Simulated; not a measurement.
# SiO2 (P3_121): V_O (site 1), q = +1, part 2 of 2

One charge state (+1) of a vacancy in SiO2 (P3_121), run in a cell of 36 host atoms with 1 O taken out.

Plane-wave PAW DFT, r2SCAN; relaxation and single points of a defect supercell at fixed charge in a uniform background.

So far: Set-up; Relaxing the atoms, r2SCAN.

### 3. Levels and charges at this geometry

Level of this step: plane-wave PAW DFT, r2SCAN; single point of a charged defect supercell on the structure relaxed with r2SCAN; PAW set soft_1.

Defect states can disperse in a cell of this size, so the energy is taken again at a 2×2×2 shifted mesh, on the relaxed structure. This run also reports how far each state near the gap is spread, and the spin density at the nuclei.

The sampling is now a 2×2×2 shifted mesh.

File qp1_M1.point/input.yaml:

```yaml
crystal:
  checkpoint: "../qp1_M1.relax.run"
  host: checkpoint
total_charge: 1
basis:
  ecutwfc: 500
  xc_grid: 2
hamiltonian:
  xc: r2scan
  pseudopotentials: { kind: paw, paw: { folder: soft_1 } }
kpoints:
  mp_grid: { grid: [2, 2, 2], shift: [0.5, 0.5, 0.5] }
magnetization:
  spin_polarized: true
  initial_magnetization: 1
  spin_locking: { lock_magnetization: hard }
scf:
  occupations: { method: fermi_dirac, width: 0.01 }
  max_iter: 80
output:
  forces: true
  eigenvalues: true
  charged_corrections:
    epsilon: [2.49, 2.49, 2.52]
    static_epsilon: [4.64, 4.64, 4.86]
    defect_position: [0.46438, 0.320205, 0.474417]
  eigenstates: { localisation: true }
  populations: true
  efg: {}
  band_densities: [{ bands: [v1, v1] }, { bands: [c1, c1] }]
  write_density: true
  write_potential: true
  volumetric_format: npy
checkpoint:
  read: "../qp1_M1.relax.run"
  write: "../qp1_M1.point.run"
  compress: false
  write_wavefunctions: false
  write_every: 100000
```

Run with:

```bash
$ dft run input.yaml --threads 4 --pin off --max-ram 7536MiB --backend cpu --events-out ev --progress --plain --runs-dir out
```

Numbers of over 12 decimals in the logs are rounded to 6 here.

What it wrote:

```text
[...]
crystal.checkpoint: the structure is that of <dir>, a `relax` run, at its step 10: its result, under r2scan at a charge of 1 e; 35 atoms read, 0 with a starting moment; crystal.structure_sha256 for this input is
[...]
Crystal: 35 atoms, lattice volume = 454.399 Å³
Basis set: ecut = 500 eV, 11545 PW (Γ), exchange–correlation on 108×108×144 points (8 copies of the dense FFT grid, shifted against one another)
Bands: 128, of which v1, the nominal top of the filled ones, is band 93 counted from 1 (92 counted from 0)
Symmetry: 1 space group operations
[...]
k-points: 4 of 8 (time reversal used)
[...]
Stability of the state it starts from, as read at its close in the collinear treatment: not read, because the mixer in use, unlike msr1, does not test its closes by its own steps (another_mixer); its run was given moments
Starting moments: Σ|m| = 1 μB on 35 of 35 sites; this step starts from the density that it was given
[...]
SCF iter   6: F=-20792.657595 eV  HF=-20792.657595 eV  |F-HF|=1.03e-8  |Δ(HF+E_count)|=   1.58e-8  Δρ=1.97e-6 (↑1.92e-6 ↓1.97e-6)  dr2=5.01e-8  dr2_τ=5.66e-10  dr2_m=2.98e-10  M=1.000 μB ∫|m|=1.067 μB  ethr=5.41e-11  ⟨swp⟩=11.0  Hψ=6935  notcnv=0
SCF 1 converged in 6 iterations: F = -20792.657595 eV  dr2 = 5.01e-8
[...]
this state was not tested for a lower state beside it, because the mixer in use, unlike msr1, does not test its closes by its own steps (another_mixer; see scf.mixing.algorithm and scf.lower_state_search)
SCF converged after 6 iterations
Magnetization: 1.0000 μB (93.0000 up, 92.0000 down)
Absolute magnetization: 1.0715 μB (∫|ρ↑−ρ↓|, with the PAW one-centre terms)
[...]
Per-site moments (μB) at R_I (Å): [(0.00139147, 0.661481), (6.285094609580028e-5, 0.664690), (3.2034485978561814e-5, 0.663610), [... 32 left out ...]
Free energy (F): -20792.657595 eV
[...]
Internal energy: -20792.657595 eV  (E = F + TS)
E sigma→0 (E₀):  -20792.657595 eV
Fermi energy:    3.660875 (↑ 5.263731, ↓ 3.352067) eV
[...]
--- Forces (eV/Å), atoms counted from 1 ---
  atom   1  Si     0.00476861     0.00329593    -0.01005234
  atom   2  Si     0.00277860     0.00016286    -0.00378772
  [... 1 atom left out ...]
  atom   4  Si     0.01117881    -0.00465986     0.01396469
  [... 8 atoms left out ...]
  atom  13  O     -0.00531937     0.01498319    -0.00580648
  atom  14  O     -0.00317633    -0.01441814    -0.00398608
  [... 1 atom left out ...]
  atom  16  O     -0.00061015    -0.00242918     0.00300111
  atom  17  O     -0.01058765    -0.00007772     0.00039637
  [... 1 atom left out ...]
  atom  19  Si    -0.00963261    -0.01748529     0.00315835
  [... 7 atoms left out ...]
  atom  27  O      0.00059798     0.00322178     0.01723749
  [... 1 atom left out ...]
  atom  29  O      0.00041994     0.01571276    -0.01435943
  atom  30  O     -0.00204573    -0.00289362     0.00223679
  [... 3 atoms left out ...]
  atom  34  O     -0.00016584     0.00546095     0.00000679
  [... 1 atom left out ...]
  max |Σ_I F_I| component: 1.58e-3 eV/Å
--- PAW observables at the nuclei: V_zz in 10²¹ V/m², potentials from the cell's mean, atoms counted from 1 ---
  [... 6 lines on atoms farther from the defect left out ...]
  atom   4  Si V_zz =    +5.931464   η = 0.2228   by run symmetry: allowed
            electrostatic potential = -1353.168586 V   contact ρ = 12846.991033 e/Å³   contact ρ_s (e/Å³): all electrons +2.463922, valence +2.424745
  [... 16 lines on atoms farther from the defect left out ...]
  atom  13  O  V_zz =    +9.677320   η = 0.1381   by run symmetry: allowed
[...]
atom  14  O  V_zz =   +10.015904   η = 0.3592   by run symmetry: allowed
[...]
atom  16  O  V_zz =    +8.834088   η = 0.2309   by run symmetry: allowed
[...]
atom  17  O  V_zz =    +9.324743   η = 0.1638   by run symmetry: allowed
[...]
atom  19  Si V_zz =    +5.931170   η = 0.3630   by run symmetry: allowed
[...]
atom  27  O  V_zz =    +8.915703   η = 0.0388   by run symmetry: allowed
[...]
atom  29  O  V_zz =    +9.490095   η = 0.4481   by run symmetry: allowed
[...]
atom  30  O  V_zz =    +8.841113   η = 0.2863   by run symmetry: allowed
[...]
atom  34  O  V_zz =    +9.929166   η = 0.2931   by run symmetry: allowed
[...]
F Makov-Payne    = n/a  (the rows are of the electrons' constant alone; dft place-levels tells what screens the charge)
[...]
--- Band table (eV; the first three rows and the last of 8) ---
[...]
[... further k-points left out ...]
--- Löwdin populations: 35 sites ---
  site symbol       q [e]    m [muB]
     0     Si      2.1852     0.0054
     1     Si      2.1922     0.0001
  [... 1 atom left out ...]
     3     Si      2.3857     0.3160
  [... 8 atoms left out ...]
    12      O      6.7524     0.0285
    13      O      6.7577     0.0276
  [... 1 atom left out ...]
    15      O      6.7898     0.0009
    16      O      6.7525     0.0471
  [... 1 atom left out ...]
    18     Si      2.3801     0.2886
  [... 7 atoms left out ...]
    26      O      6.7453     0.0694
  [... 1 atom left out ...]
    28      O      6.7521     0.0573
    29      O      6.7851     0.0013
  [... 3 atoms left out ...]
    33      O      6.7512     0.0518
  [... 1 atom left out ...]
  spilling = 0.013900 (of n_electrons = 185.000000)
--- Band densities, each state counted as filled ---
  window                                       electrons  max residual (eV)  cut levels
  bands: [v1, v1]                    1.000000 + 1.000000             4.3e-4           0
  bands: [c1, c1]                    1.000000 + 1.000000             3.9e-4           0
```

Run time: 55 s. Hardware: 4 threads of Arm Neoverse V1, shared host; peak memory 1.9 GiB.

Under r2SCAN at a 2×2×2 shifted mesh the largest force component on this structure is 0.02 eV/Å.

States next to the filling edge at the first k-point, on the run's own zero (eigenstates.tsv). The participation number counts the atoms that a state is spread over, of 35; bands count from 0.

| spin | band | energy (eV) | occupation | participation | largest share on | share |
| --- | --- | --- | --- | --- | --- | --- |
| down | 86 | 1.469 | 1.00 | 14.9 | O28 | 0.14 |
| down | 87 | 1.545 | 1.00 | 16.2 | O7 | 0.11 |
| down | 88 | 1.680 | 1.00 | 15.9 | O35 | 0.14 |
| down | 89 | 1.717 | 1.00 | 17.4 | O24 | 0.09 |
| down | 90 | 1.813 | 1.00 | 14.9 | O32 | 0.16 |
| down | 91 | 1.953 | 1.00 | 12.8 | O9 | 0.14 |
| down | 92 | 4.751 | 0.00 | 5.1 | Si4 | 0.30 |
| down | 93 | 8.914 | 0.00 | 16.4 | Si4 | 0.14 |
| down | 94 | 9.508 | 0.00 | 12.4 | Si19 | 0.19 |
| down | 95 | 10.443 | 0.00 | 16.6 | Si19 | 0.14 |
| down | 96 | 10.670 | 0.00 | 14.8 | Si19 | 0.14 |
| up | 87 | 1.537 | 1.00 | 16.1 | O7 | 0.11 |
| up | 88 | 1.659 | 1.00 | 16.2 | O35 | 0.14 |
| up | 89 | 1.710 | 1.00 | 16.3 | O24 | 0.11 |
| up | 90 | 1.800 | 1.00 | 15.1 | O32 | 0.15 |
| up | 91 | 1.948 | 1.00 | 12.6 | O9 | 0.15 |
| up | 92 | 2.547 | 1.00 | 7.0 | Si4 | 0.24 |
| up | 93 | 7.987 | 0.00 | 5.1 | Si19 | 0.31 |
| up | 94 | 9.155 | 0.00 | 30.3 | Si19 | 0.06 |
| up | 95 | 10.036 | 0.00 | 10.9 | Si19 | 0.18 |
| up | 96 | 10.280 | 0.00 | 11.8 | Si19 | 0.17 |
| up | 97 | 10.862 | 0.00 | 18.4 | Si19 | 0.13 |

Under r2SCAN at the first k-point of a 2×2×2 shifted mesh, the highest filled state is spin up, spread over 7 of 35 atoms, and the lowest empty one, 2.20 eV above it, is spin down, spread over 5 of 35 atoms.

Valence electrons by atom (Löwdin), nearest atoms first, with the excess over far atoms of the same element, which can also hold differences between inequivalent host sites (the log counts sites from 0):

| atom | distance from the centre (Å) | electrons | excess |
| --- | --- | --- | --- |
| Si19 | 1.46 | 2.380 | 0.194 |
| Si4 | 1.67 | 2.386 | 0.200 |
| O34 | 2.16 | 6.751 | -0.030 |
| O27 | 2.40 | 6.745 | -0.036 |
| O29 | 2.50 | 6.752 | -0.029 |
| O14 | 2.57 | 6.758 | -0.023 |
| O13 | 2.59 | 6.752 | -0.029 |
| O17 | 2.63 | 6.753 | -0.028 |

The largest moments in the atoms' spheres: O27 0.06, O29 0.05, O34 0.04, O17 0.04, Si4 0.03, Si19 0.03 μB.

Contact couplings A = (2/3) μ0 ge μB gN μN ρs / (2S h), for each element's most abundant magnetic isotope:

| atom | isotope | distance from the centre (Å) | contact spin density (e/Å³) | A (MHz) |
| --- | --- | --- | --- | --- |
| Si4 | 29Si | 1.67 | 2.46 | -324.5 |
| Si19 | 29Si | 1.46 | 2.17 | -285.8 |
| O17 | 17O | 2.63 | 0.564 | -50.7 |
| O27 | 17O | 2.40 | 0.551 | -49.5 |
| O14 | 17O | 2.57 | 0.490 | -44.0 |
| O34 | 17O | 2.16 | 0.455 | -40.9 |
| O13 | 17O | 2.59 | 0.357 | -32.1 |
| O29 | 17O | 2.50 | 0.307 | -27.6 |
| Si5 | 29Si | 4.00 | 0.145 | -19.2 |
| Si1 | 29Si | 4.16 | 0.0962 | -12.7 |

Spin density in the bc plane at fractional x = 0.464, through the centre, with atoms of Si and O within 0.45 Å of it.

Values in e/Å³, 13 rows by 16 columns, each cell a mean:
```
0.00 0.00 0.00 0.00 0.00 0.00 0.00 0.00 0.00 0.00 0.00 0.00 0.00 0.00 0.00 0.00
0.00 0.00 0.00 0.00 0.00 0.00 0.00 0.00 0.00 0.00 0.00 0.00 0.00 0.00 0.00 0.00
0.00 0.00 0.00 0.00 0.00 0.00 0.00 0.00 0.00 0.00 0.00 0.00 0.00 0.00 0.00 0.00
0.00 0.00 0.00 0.00 0.00 0.00 0.00 0.00 0.00 0.00 0.00 0.00 0.00 0.00 0.00 0.00
0.04 0.00 0.00 0.00 0.00 0.00 0.00 0.00 0.00 0.00 0.00 0.00 0.00 0.00 0.01 0.01
0.02 0.00 0.01 0.04 0.05 0.05 0.03 0.00 0.00 0.00 0.00 0.00 0.00 0.00 0.00 0.00
0.00 0.00 0.04 0.11 0.13 0.15 0.15 0.07 0.01 0.00 0.00 0.00 0.00 0.00 0.00 0.00
0.01 0.02 0.01 0.05 0.08 0.09 0.09 0.07 0.02 0.00 0.01 0.00 0.00 0.00 0.00 0.00
0.02 0.05 0.03 0.00 0.01 0.02 0.02 0.01 0.00 0.00 0.01 0.00 0.00 0.00 0.00 0.01
0.00 0.00 0.00 0.00 0.00 0.00 0.00 0.00 0.00 0.00 0.00 0.00 0.00 0.00 0.00 0.00
0.00 0.00 0.00 0.00 0.00 0.00 0.00 0.00 0.00 0.00 0.00 0.00 0.00 0.00 0.00 0.00
0.00 0.00 0.00 0.00 0.00 0.00 0.00 0.00 0.00 0.00 0.00 0.00 0.00 0.00 0.00 0.00
0.00 0.00 0.00 0.00 0.00 0.00 0.00 0.00 0.00 0.00 0.00 0.00 0.00 0.00 0.00 0.00
```
Columns run along b (7.3 Å), rows up along c (9.8 Å). Atoms in or near the plane, at fractional coordinates: Si at (0.51, 0.02), Si at (0.90, 0.29), O at (0.06, 0.35), Si at (0.48, 0.50), Si at (0.91, 0.80), O at (0.33, 0.98), O at (0.96, 0.62), O at (0.09, 0.85).

Valence density in the bc plane at fractional x = 0.464, through the centre, with atoms of Si and O within 0.45 Å of it. It is the smooth field of the valence electrons, not physical close to the nuclei.

Ten steps, logarithmic in the rise over the least value, from '_' (0.0 e/Å³) to '@' (7.2 e/Å³), each cell a mean:
```
--==----++##@@@@##++----==++==--......::
++**++==--++##%%**==----++****++--::::==
##@@%%**--::--====::::::==######++----++
%%@@@@##==..........__..::++****++==--++
**%%%%**==..____________..::======--::==
====++==::..________________..::--------
==--::::..____________________..::==++++
**==::________......____________::==**##
%%++--..____....::::::..________..==##%%
##**--::......::------::..______..::++##
++++--::....::::--------::..______..--==
------::::::::----::::----::..______..::
------::::::::::----::======--::..__..::
****++--::::::::::::--==******==::..::==
%%@@##++::..........::==**####**==--==**
%%@@@@**--..________..::==**##**++--==**
##%%%%**--..____________::--++++==::::==
==++++==::________________..::----::::--
--::::....________....________..--======
++--..__________..::::::..____..--++****
**==::..__......::------::..____::++##%%
**==--::::------::--====--..____..--**##
++==----==++**++==--------::..____..--++
--------++##@@%%**==::::----::..____..::
```
Columns run along b (7.3 Å), rows up along c (9.8 Å). Atoms in or near the plane, at fractional coordinates: Si at (0.51, 0.02), Si at (0.90, 0.29), O at (0.06, 0.35), Si at (0.48, 0.50), Si at (0.91, 0.80), O at (0.33, 0.98), O at (0.96, 0.62), O at (0.09, 0.85).

Electrostatic potential energy in the bc plane at fractional x = 0.464, through the centre, with atoms of Si and O within 0.45 Å of it. With pseudopotentials it is smooth inside the atoms' cores, unlike the true potential.

Values in eV, 13 rows by 16 columns, each cell a mean:
```
 -1 -12 -19  -9 -14 -28 -25  -6 -14 -16  -7  -4   5   7   7   7
-26 -31 -19   2   6   7   7   9   8   7  -2 -20 -15 -11 -13  -5
-17 -19 -14   7  10  10  10  10  10  10   9   5  -3 -27 -25 -28
 -8   4   8  10  10  10  10  10  10  10  10   9   6  -5 -19 -23
-19   4   8   8   8   6   4   3   5   7   9   9   9   8  -5 -28
 -9   0   3   5   6   1 -16 -26 -22  -7   5   8   9   9   7  -3
 -1 -11 -12  -2   4   3 -13 -28 -27 -26  -1   6   8   8   8   6
-16 -17  -8  -1   4   6   4  -3  -9  -7 -15 -15   0   2   3   1
-29 -32 -17   6   8   8   9   8   8   7  -2 -14 -13 -25 -23 -18
-12  -3   4   9  10  10  10  10  10  10   9   6  -3 -25 -22 -29
 -2   6   8   9   9   8   7   7   7   9  10   9   7   1 -13 -19
 -9   5   7   8   8   6  -2 -16 -17  -5   5   9  10   9  -2 -20
  0  -8  -8   0 -15 -21 -16 -27 -25 -29  -7   6   9  10   9   6
```
Columns run along b (7.3 Å; values clipped at the 3rd and 97th percentile), rows up along c (9.8 Å). Atoms in or near the plane, at fractional coordinates: Si at (0.51, 0.02), Si at (0.90, 0.29), O at (0.06, 0.35), Si at (0.48, 0.50), Si at (0.91, 0.80), O at (0.33, 0.98), O at (0.96, 0.62), O at (0.09, 0.85).

### 4. Outcome

* charge: +1
* total moment: 1.00 μB, locked in the input
* energy gained in the first finished relaxation of this state as set up: 1.95 eV, from the randomly displaced start
* largest displacement from the ideal sites: 0.60 Å
* atoms nearest to the centre: Si 1.46, Si 1.67, O 2.16, O 2.40, O 2.50, O 2.57, O 2.59 Å
* highest filled state at the first k-point: spin up, spread over 7 of 35 atoms
* lowest empty state at the first k-point: 2.20 eV above it, spin down, spread over 5 of 35 atoms
* largest contact hyperfine coupling: -324 MHz (29Si, Si4)

At charge +1 the cell relaxes by 1.95 eV from its start (a figure that depends in part on that start) in its first finished relaxation; after the last one (r2SCAN) atoms stand up to 0.60 Å from the ideal sites; at the first k-point the highest filled state is spread over 7 of 35 atoms and the lowest empty one lies 2.20 eV above it. The energy fell by 1.952 eV from the randomly displaced start; against the sites as typed, O34 ends farthest off, by 0.60 Å, once the mean shift is taken out. Limits: the images are only 7.3 Å apart; r2SCAN makes the gap too small and tends to spread out bound carriers.

[Logs are printed without paths, hosts, clocks, repeated set-up lines and the standing remarks that a program may print on its own settings, such as how far it seeks lower states.]

[Hosts, paths, dates, database ids (printed as entryN), source tags and the programs' standing remarks are cut or masked in the printed files.]

[A defect's name tells the site on which it was built; relaxed atoms can leave that site.]

[For some hosts the program warned that the k-mesh of the response run may be too coarse for force constants and the static dielectric constant; such warnings are not shown here.]
